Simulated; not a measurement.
Entries from a set of simulations; values are calculated unless marked as measured.

```json
{"subject": "FeNi3: which magnetic order is lowest", "lattice_ang": [[-1.767, 1.767, 3.5396], [1.767, -1.767, 3.5396], [1.767, 1.767, -3.5396]], "atoms": [["Fe", 0.0, 0.0, 0.0], ["Ni", 0.5, 0.5, 0.0], ["Ni", 0.75, 0.25, 0.5], ["Ni", 0.25, 0.75, 0.5]], "method": "PBEsol; plane-wave spin-polarised DFT, collinear, default PAW files, self-consistent single point (and 2 further levels or steps)", "program": "unnamed code", "settings_of_one_run": "cutoff 420 eV, 14×14×14 k-mesh, Fermi-Dirac occupations, smearing width 0.05 eV, start orbitals atoms", "cost": "5 runs, 20 min in all on 2 threads of Arm Neoverse V1, shared host (the runs of this entry)", "notes": "In doubt: couplings from runs with rigid moments are approximate, which bears on exchange couplings and what follows from them. The run is spin-polarised, with a total moment of 4.60 μB a cell. Functional: PBEsol. Moments collapse or turn in other orders of this system. The cell is a computed entry of a database, at its computed volume; whether it is the phase that this substance takes at low temperature was not checked, so the results belong to this structure alone.", "results": {"lowest_state_found": "ferromagnetic (initial ferro ++++)", "largest_site_moment_in_that_state": "2.81 μB", "net_moment_a_cell_in_that_state": "4.6 μB"}}
```

[Logs and program files are shortened in this print: banners, set-up blocks, solver, clock and traceback lines can be left out without a mark of their own.]

[Logs are printed without paths, hosts, clocks, repeated set-up lines and the standing remarks that a program may print on its own settings, such as how far it seeks lower states.]

[Hosts, paths, dates, database ids (printed as entryN), source tags and the programs' standing remarks are cut or masked in the printed files.]

[Where a cell is said to come from a database of computed structures, the database is the Materials Project.]
